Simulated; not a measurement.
# V_P in BP (F-43m), charge −1, part 2 of 2

How does the lattice of BP (F-43m) respond to V_P at charge −1, and which states lie at the filling edge? The model is a cell of 54 host atoms with 1 P taken out.

Plane-wave PAW DFT, r2SCAN; relaxation and single points of a defect supercell at fixed charge in a uniform background.

So far: The starting structure; Relaxation, r2SCAN.

### Step 3. Levels and charges at this geometry

Level of this step: plane-wave PAW DFT, r2SCAN; single point of a charged defect supercell on the structure relaxed with r2SCAN; PAW set soft_1.

This run also reports how far each state near the gap is spread.

Input file qm1.point/input.yaml:

```yaml
crystal:
  checkpoint: "../qm1.relax.run"
  host: checkpoint
total_charge: -1
basis:
  ecutwfc: 500
  xc_grid: 2
hamiltonian:
  xc: r2scan
  pseudopotentials: { kind: paw, paw: { folder: soft_1 } }
kpoints:
  mp_grid: { grid: [2, 2, 2], shift: [0.5, 0.5, 0.5] }
scf:
  occupations: { method: fixed }
  max_iter: 60
output:
  forces: true
  eigenvalues: true
  charged_corrections:
    epsilon: 9.31
    static_epsilon: 9.42
    defect_position: [0.25, 0.583333, 0.583333]
  eigenstates: { localisation: true }
  populations: true
  band_densities: [{ bands: [v1, v1] }, { bands: [c1, c1] }]
  write_density: true
  write_potential: true
  volumetric_format: npy
  elf: true
checkpoint:
  read: "../qm1.relax.run"
  write: "../qm1.point.run"
  compress: false
  write_wavefunctions: false
  write_every: 100000
```

Run with:

```console
dft run input.yaml --threads 4 --pin off --max-ram 7536MiB --backend cpu --events-out ev --progress --plain --runs-dir out
```

Numbers of over 12 decimals in the logs are rounded to 6 here.

The log of the run:

```text
[...]
crystal.checkpoint: the structure is that of <dir>, a `relax` run, at its step 7: its result, under r2scan at a charge of -1 e; 53 atoms read, 0 with a starting moment; crystal.structure_sha256 for this input is
[...]
Crystal: 53 atoms, lattice volume = 630.129 Å³
Basis set: ecut = 500 eV, 16049 PW (Γ), exchange–correlation on 144×144×144 points (8 copies of the dense FFT grid, shifted against one another)
Bands: 159, of which v1, the nominal top of the filled ones, is band 106 counted from 1 (105 counted from 0)
Symmetry: 1 space group operations
[...]
k-points: 4 of 8 (time reversal used)
[...]
Stability of the state it starts from, as read at its close in the unpolarized treatment: not read negative (Ritz values of 1 − χ₀K, real part plus size of imaginary part, from 1.0 to 1.6, by its mixing steps under no symmetry)
[...]
SCF iter   1: F=—  HF=-23975.658910 eV  |F-HF|=—  |Δ(HF+E_count)|=         —  Δρ=9.84e-7  dr2=7.10e-9  dr2_τ=4.76e-10  ethr=1.06e-11  ⟨swp⟩=3.0  Hψ=1486  notcnv=0
[...]
SCF iter   2: F=-23975.658910 eV  HF=-23975.658910 eV  |F-HF|=3.13e-9  |Δ(HF+E_count)|=   4.48e-9  Δρ=6.59e-7  dr2=3.36e-9  dr2_τ=2.64e-11  ethr=3.35e-12  ⟨swp⟩=9.0  Hψ=3067  notcnv=0
SCF 1 converged in 2 iterations: F = -23975.658910 eV  dr2 = 3.36e-9
[...]
SCF converged after 2 iterations
Free energy (F): -23975.658910 eV
[...]
Internal energy: -23975.658910 eV  (E = F + TS)
E sigma→0 (E₀):  -23975.658910 eV
Fermi energy:    10.237339 eV
[...]
--- Forces (eV/Å), atoms counted from 1 ---
  atom   1  B     -0.00002066    -0.00003319     0.00011230
  atom   2  P     -0.00031196     0.00120791     0.00063630
  [... 3 atoms left out ...]
  atom   6  P      0.00000698    -0.00033771    -0.00035210
  [... 6 atoms left out ...]
  atom  13  P     -0.00081449    -0.00146807     0.00030030
  [... 2 atoms left out ...]
  atom  16  B      0.00469216    -0.00459488    -0.00502109
  [... 4 atoms left out ...]
  atom  21  P      0.00097194    -0.00143007     0.00018375
  [... 3 atoms left out ...]
  atom  25  P      0.00013061    -0.00064839    -0.00141436
  [... 2 atoms left out ...]
  atom  28  B      0.00096051    -0.00167193     0.00186001
  [... 3 atoms left out ...]
  atom  32  B     -0.00111180     0.00050307     0.00046858
  [... 1 atom left out ...]
  atom  34  B     -0.00296922    -0.00229854    -0.00247906
  [... 12 atoms left out ...]
  atom  47  P     -0.00033343    -0.00063140    -0.00060646
  [... 3 atoms left out ...]
  atom  51  P      0.00045000    -0.00075127    -0.00124899
  [... 2 atoms left out ...]
  max |Σ_I F_I| component: 4.33e-3 eV/Å
--- Charged-cell corrections in eV (Makov–Payne, q = -1.000 e, ε = 9.310 of the electrons, 9.420 with the ions) ---
[...]
E_corr1          = +0.260537  (monopole, q²α_M/2εL)
  F Makov-Payne    = n/a  (the rows are of the electrons' constant alone; dft place-levels tells what screens the charge)
[...]
--- Band table (eV) ---
[...]
[... further k-points left out ...]
--- Löwdin populations: 53 sites ---
  site symbol       q [e]
     0      B      3.6451
     1      P      4.3169
  [... 3 atoms left out ...]
     5      P      4.2867
  [... 6 atoms left out ...]
    12      P      4.2868
  [... 2 atoms left out ...]
    15      B      3.6250
  [... 4 atoms left out ...]
    20      P      4.2868
  [... 3 atoms left out ...]
    24      P      4.2869
  [... 2 atoms left out ...]
    27      B      3.6249
  [... 3 atoms left out ...]
    31      B      3.6250
  [... 1 atom left out ...]
    33      B      3.6129
  [... 12 atoms left out ...]
    46      P      4.2870
  [... 3 atoms left out ...]
    50      P      4.2870
  [... 2 atoms left out ...]
  spilling = 0.009021 (of n_electrons = 212.000000)
--- Band densities, each state counted as filled ---
  window                                       electrons  max residual (eV)  cut levels
  bands: [v1, v1]                               2.000000             2.8e-9           0
  bands: [c1, c1]                               2.000000             4.7e-5           1
```

Elapsed: 28 s, on 4 threads of Intel Xeon Platinum 8259CL at 2.50GHz (Skylake/Cascade Lake), shared host; peak memory 2.6 GiB; 97 s of CPU time.

From eigenstates.tsv, first k-point; energies on the run's zero. The participation number counts the atoms that a state is spread over, of 53; bands count from 0.

| spin | band | energy (eV) | occupation | participation | largest share on | share |
| --- | --- | --- | --- | --- | --- | --- |
| both | 100 | 7.533 | 2.00 | 45.7 | B52 | 0.04 |
| both | 101 | 7.617 | 2.00 | 46.2 | B9 | 0.03 |
| both | 102 | 7.862 | 2.00 | 11.2 | B16 | 0.15 |
| both | 103 | 8.341 | 2.00 | 47.5 | B9 | 0.03 |
| both | 104 | 8.341 | 2.00 | 47.5 | B9 | 0.03 |
| both | 105 | 10.237 | 2.00 | 7.8 | B34 | 0.33 |
| both | 106 | 10.610 | 0.00 | 29.0 | B28 | 0.12 |
| both | 107 | 10.611 | 0.00 | 29.1 | B16 | 0.13 |
| both | 108 | 10.853 | 0.00 | 46.9 | B34 | 0.04 |
| both | 109 | 10.881 | 0.00 | 25.3 | B28 | 0.13 |
| both | 110 | 10.882 | 0.00 | 25.2 | B16 | 0.15 |

Under r2SCAN at the first k-point of a 2×2×2 shifted mesh, the highest filled state is spread over 8 of 53 atoms, and the lowest empty one, 0.37 eV above it, is spread over 29 of 53 atoms.

Löwdin populations of the atoms near the centre, and their excess over far atoms of the same element, which can also hold differences between inequivalent host sites (the log counts sites from 0):

| atom | distance from the centre (Å) | electrons | excess |
| --- | --- | --- | --- |
| B16 | 2.08 | 3.625 | -0.015 |
| B32 | 2.08 | 3.625 | -0.015 |
| B28 | 2.09 | 3.625 | -0.015 |
| B34 | 2.14 | 3.613 | -0.027 |
| P13 | 3.17 | 4.287 | -0.030 |
| P51 | 3.17 | 4.287 | -0.030 |
| P25 | 3.17 | 4.287 | -0.030 |
| P47 | 3.17 | 4.287 | -0.030 |

Smooth density of the highest filled band in the ac plane at fractional y = 0.583, through the centre, with atoms of P within 0.45 Å of it.

Ten steps, logarithmic in the rise over the least value, from '_' (0.000 Å⁻³) to '@' (0.065 Å⁻³), each cell a mean:
```
----::::::::==******++--::::..__..::::==++++++==::::--
......____....--====--::......____......::::----::..::
::..____..----::--==--..__________________::--++==::::
++==--::::==++++==++====::..____....____..::==++++--==
****++==--==****++==++++==--..__..::..____::==++++----
##%%##**====**####**==++++==::..::----::....--++++----
%%@@@@##++==**##@@%%**==++++==::--++++++==::--++++==--
##@@@@%%**====##%%@@@@**======--==********++--==++==--
**@@@@%%##++--++##%%@@%%**====--++****##****++========
++##%%%%##++----==**######**==::==************++--::==
==++******++========++****++++::..==++======++++==..::
::--====++++******++++======--::..::::::::::------::::
::::::--==++**##%%%%##++==--..__..::::..______....::--
--::::::--++##%%@@@@@@##**==::__..::--::..________..::
------::::==**##@@@@@@%%##++--__..------::..________::
::----::::--++**##%%%%##****==..::------::....______..
....::::::::--======----------::::----::......________
____....::::..::============--::..::::..______________
________::========++++++++++++==::--::________________
________::==++**++========++++==--++==--..__________..
....____..--++****==::::------::--++**++==::..______..
::::..__..--++******==..__......::++**##**==::______..
----::..__--++**##**++--________::==**####**==..__..::
------::..--++******++==::..__....--++**##**++--..::--
```
Columns run along a (9.6 Å), rows up along c (9.6 Å). Atoms in or near the plane, at fractional coordinates: P at (0.25, 0.25), P at (0.25, 0.91), P at (0.58, 0.25), P at (0.58, 0.58), P at (0.58, 0.92), P at (0.92, 0.25), P at (0.92, 0.58), P at (0.92, 0.91).

Smooth density of the lowest empty band in the ac plane at fractional y = 0.583, through the centre, with atoms of P within 0.45 Å of it.

Ten steps, logarithmic in the rise over the least value, from '_' (0.00 Å⁻³) to '@' (0.11 Å⁻³), each cell a mean:
```
::--------::==******++--..____..______..::------::::::
......::::::..--++==--::......__________..::::::..__..
::..______::::::====::..__..::..__....____..::--::..::
----....::--==----++++--::__..::..__..____..::----::--
====--::--==****====++++==::__....__________..----::::
==++==----++**####++==++++==::..::::....::..::----::::
++****==--==**%%@@%%**==++++--::======::------------::
==****++--::++##@@@@@@**--++++--++****============--::
--++**++==::::++##@@@@%%++--==--++****++====++++==--::
--==++++==::__::++##%%%%**++--..==****++====++++--..::
::----====--....::==++****++--....==++====----==::__..
....::------------::--====--::..::::..::::::::::..__..
........::--==++++++==--::::..__::--::........______..
::........--==++******==--::..__::====--......______..
::::......::--==******++==--::__..--==--::......____..
::::::......::--====++++====--....::----::............
..............::--::::::::--::....::::::..____........
..________..__::--==----::::::__..::....______..____..
..______..::----====----------::::::::______..::..__..
....____..::==++++==--::::::----------..______......__
..........::--==++==--::........::--==--::____________
::::..__..--========--::..____....--====--::________..
------....--++++++==--::..______..::--====--::..__..::
--====--..--++******==..____....____..--====--::....::
```
Columns run along a (9.6 Å), rows up along c (9.6 Å). Atoms in or near the plane, at fractional coordinates: P at (0.25, 0.25), P at (0.25, 0.91), P at (0.58, 0.25), P at (0.58, 0.58), P at (0.58, 0.92), P at (0.92, 0.25), P at (0.92, 0.58), P at (0.92, 0.91).

Electrostatic potential energy in the ac plane at fractional y = 0.583, through the centre, with atoms of P within 0.45 Å of it. With pseudopotentials it is smooth inside the atoms' cores, unlike the true potential.

Values in eV, 13 rows by 16 columns, each cell a mean:
```
  2   5  -6 -37 -30  -3   5   2 -30 -36 -12   4   5 -17 -38 -23
 -7  10   6 -21 -37 -18   8   9  -9 -34 -29   3  10   1 -29 -37
  3  11  12   9   0   0   8  11  10   3  -1   6  11  11   5  -3
  0   9  13  14  11   3   3   7   5   7   1  -1   7   6   6   3
  2   8  13  14  14  10   6   1 -26 -25  -3   0   4 -15 -30 -12
 -4  11  14  14  14  14  13   8 -21 -39 -27   5   9  -6 -36 -38
 -1  10  13  14  13  13  14  12   7  -8 -11   5  11  10  -1 -14
  1   8   9  10  10   6   9  10   9   8   2   4   9   9   9   5
 -3   2  -3 -19  -7   0   0   2 -17 -12   0  -3   4  -9 -16  -1
  1   8  -2 -36 -38 -11   6   3 -29 -40 -21   5   7 -15 -40 -33
 -4  10   9  -6 -24 -13   7  10   1 -21 -20   4  10   6 -16 -27
  4   9  11  10   6   3   8  10  10   8   3   6  10  11   9   4
 -5   3   3  -2   4  -3   0   5  -3   1   0  -4   6   1  -1   3
```
Columns run along a (9.6 Å; values clipped at the 3rd and 97th percentile), rows up along c (9.6 Å). Atoms in or near the plane, at fractional coordinates: P at (0.25, 0.25), P at (0.25, 0.91), P at (0.58, 0.25), P at (0.58, 0.58), P at (0.58, 0.92), P at (0.92, 0.25), P at (0.92, 0.58), P at (0.92, 0.91).

### Step 4. Summary of results

```yaml
charge: −1
total_moment: none, the run has no spin polarisation
energy_gained_in_the_first_finished_relaxation_of_this_state_as_set_up: 1.77 eV, from the randomly displaced start
largest_displacement_from_the_ideal_sites: 0.19 Å
atoms_nearest_to_the_centre: B 2.08, B 2.08, B 2.09, B 2.14, P 3.17, P 3.17, P 3.17, P 3.17, P 3.18, P 3.18, P 3.18, P 3.18, P 3.18, P 3.18 Å
highest_filled_state_at_the_first_k_point: spread over 8 of 53 atoms
lowest_empty_state_at_the_first_k_point: 0.37 eV above it, spread over 29 of 53 atoms
```

At charge −1 the cell relaxes by 1.77 eV from its start (a figure that depends in part on that start) in its first finished relaxation; after the last one (r2SCAN) atoms stand up to 0.19 Å from the ideal sites; at the first k-point the highest filled state is spread over 8 of 53 atoms and the lowest empty one lies 0.37 eV above it. place-levels (r2SCAN) holds charge −1 at 0 μB (lowest) and 2 μB (0.06 eV over the lowest), and puts (0/−1) at 1.41 eV above the valence top, with a gap of 1.41 eV. The energy fell by 1.766 eV from the randomly displaced start; against the sites as typed, B34 ends farthest off, by 0.19 Å, once the mean shift is taken out. Against a neutral run at the same places, place-levels reads the difference in charge as narrow (1.35 Å where it is widest against the cell, wide from 1.36 Å); the carrier so read can be that of either run. Limits: r2SCAN makes the gap too small and tends to spread out bound carriers.

[Logs are printed without paths, hosts, clocks, repeated set-up lines and the standing remarks that a program may print on its own settings, such as how far it seeks lower states.]

[Hosts, paths, dates, database ids (printed as entryN), source tags and the programs' standing remarks are cut or masked in the printed files.]

[A defect's name tells the site on which it was built; relaxed atoms can leave that site.]

[For some hosts the program warned that the k-mesh of the response run may be too coarse for force constants and the static dielectric constant; such warnings are not shown here.]
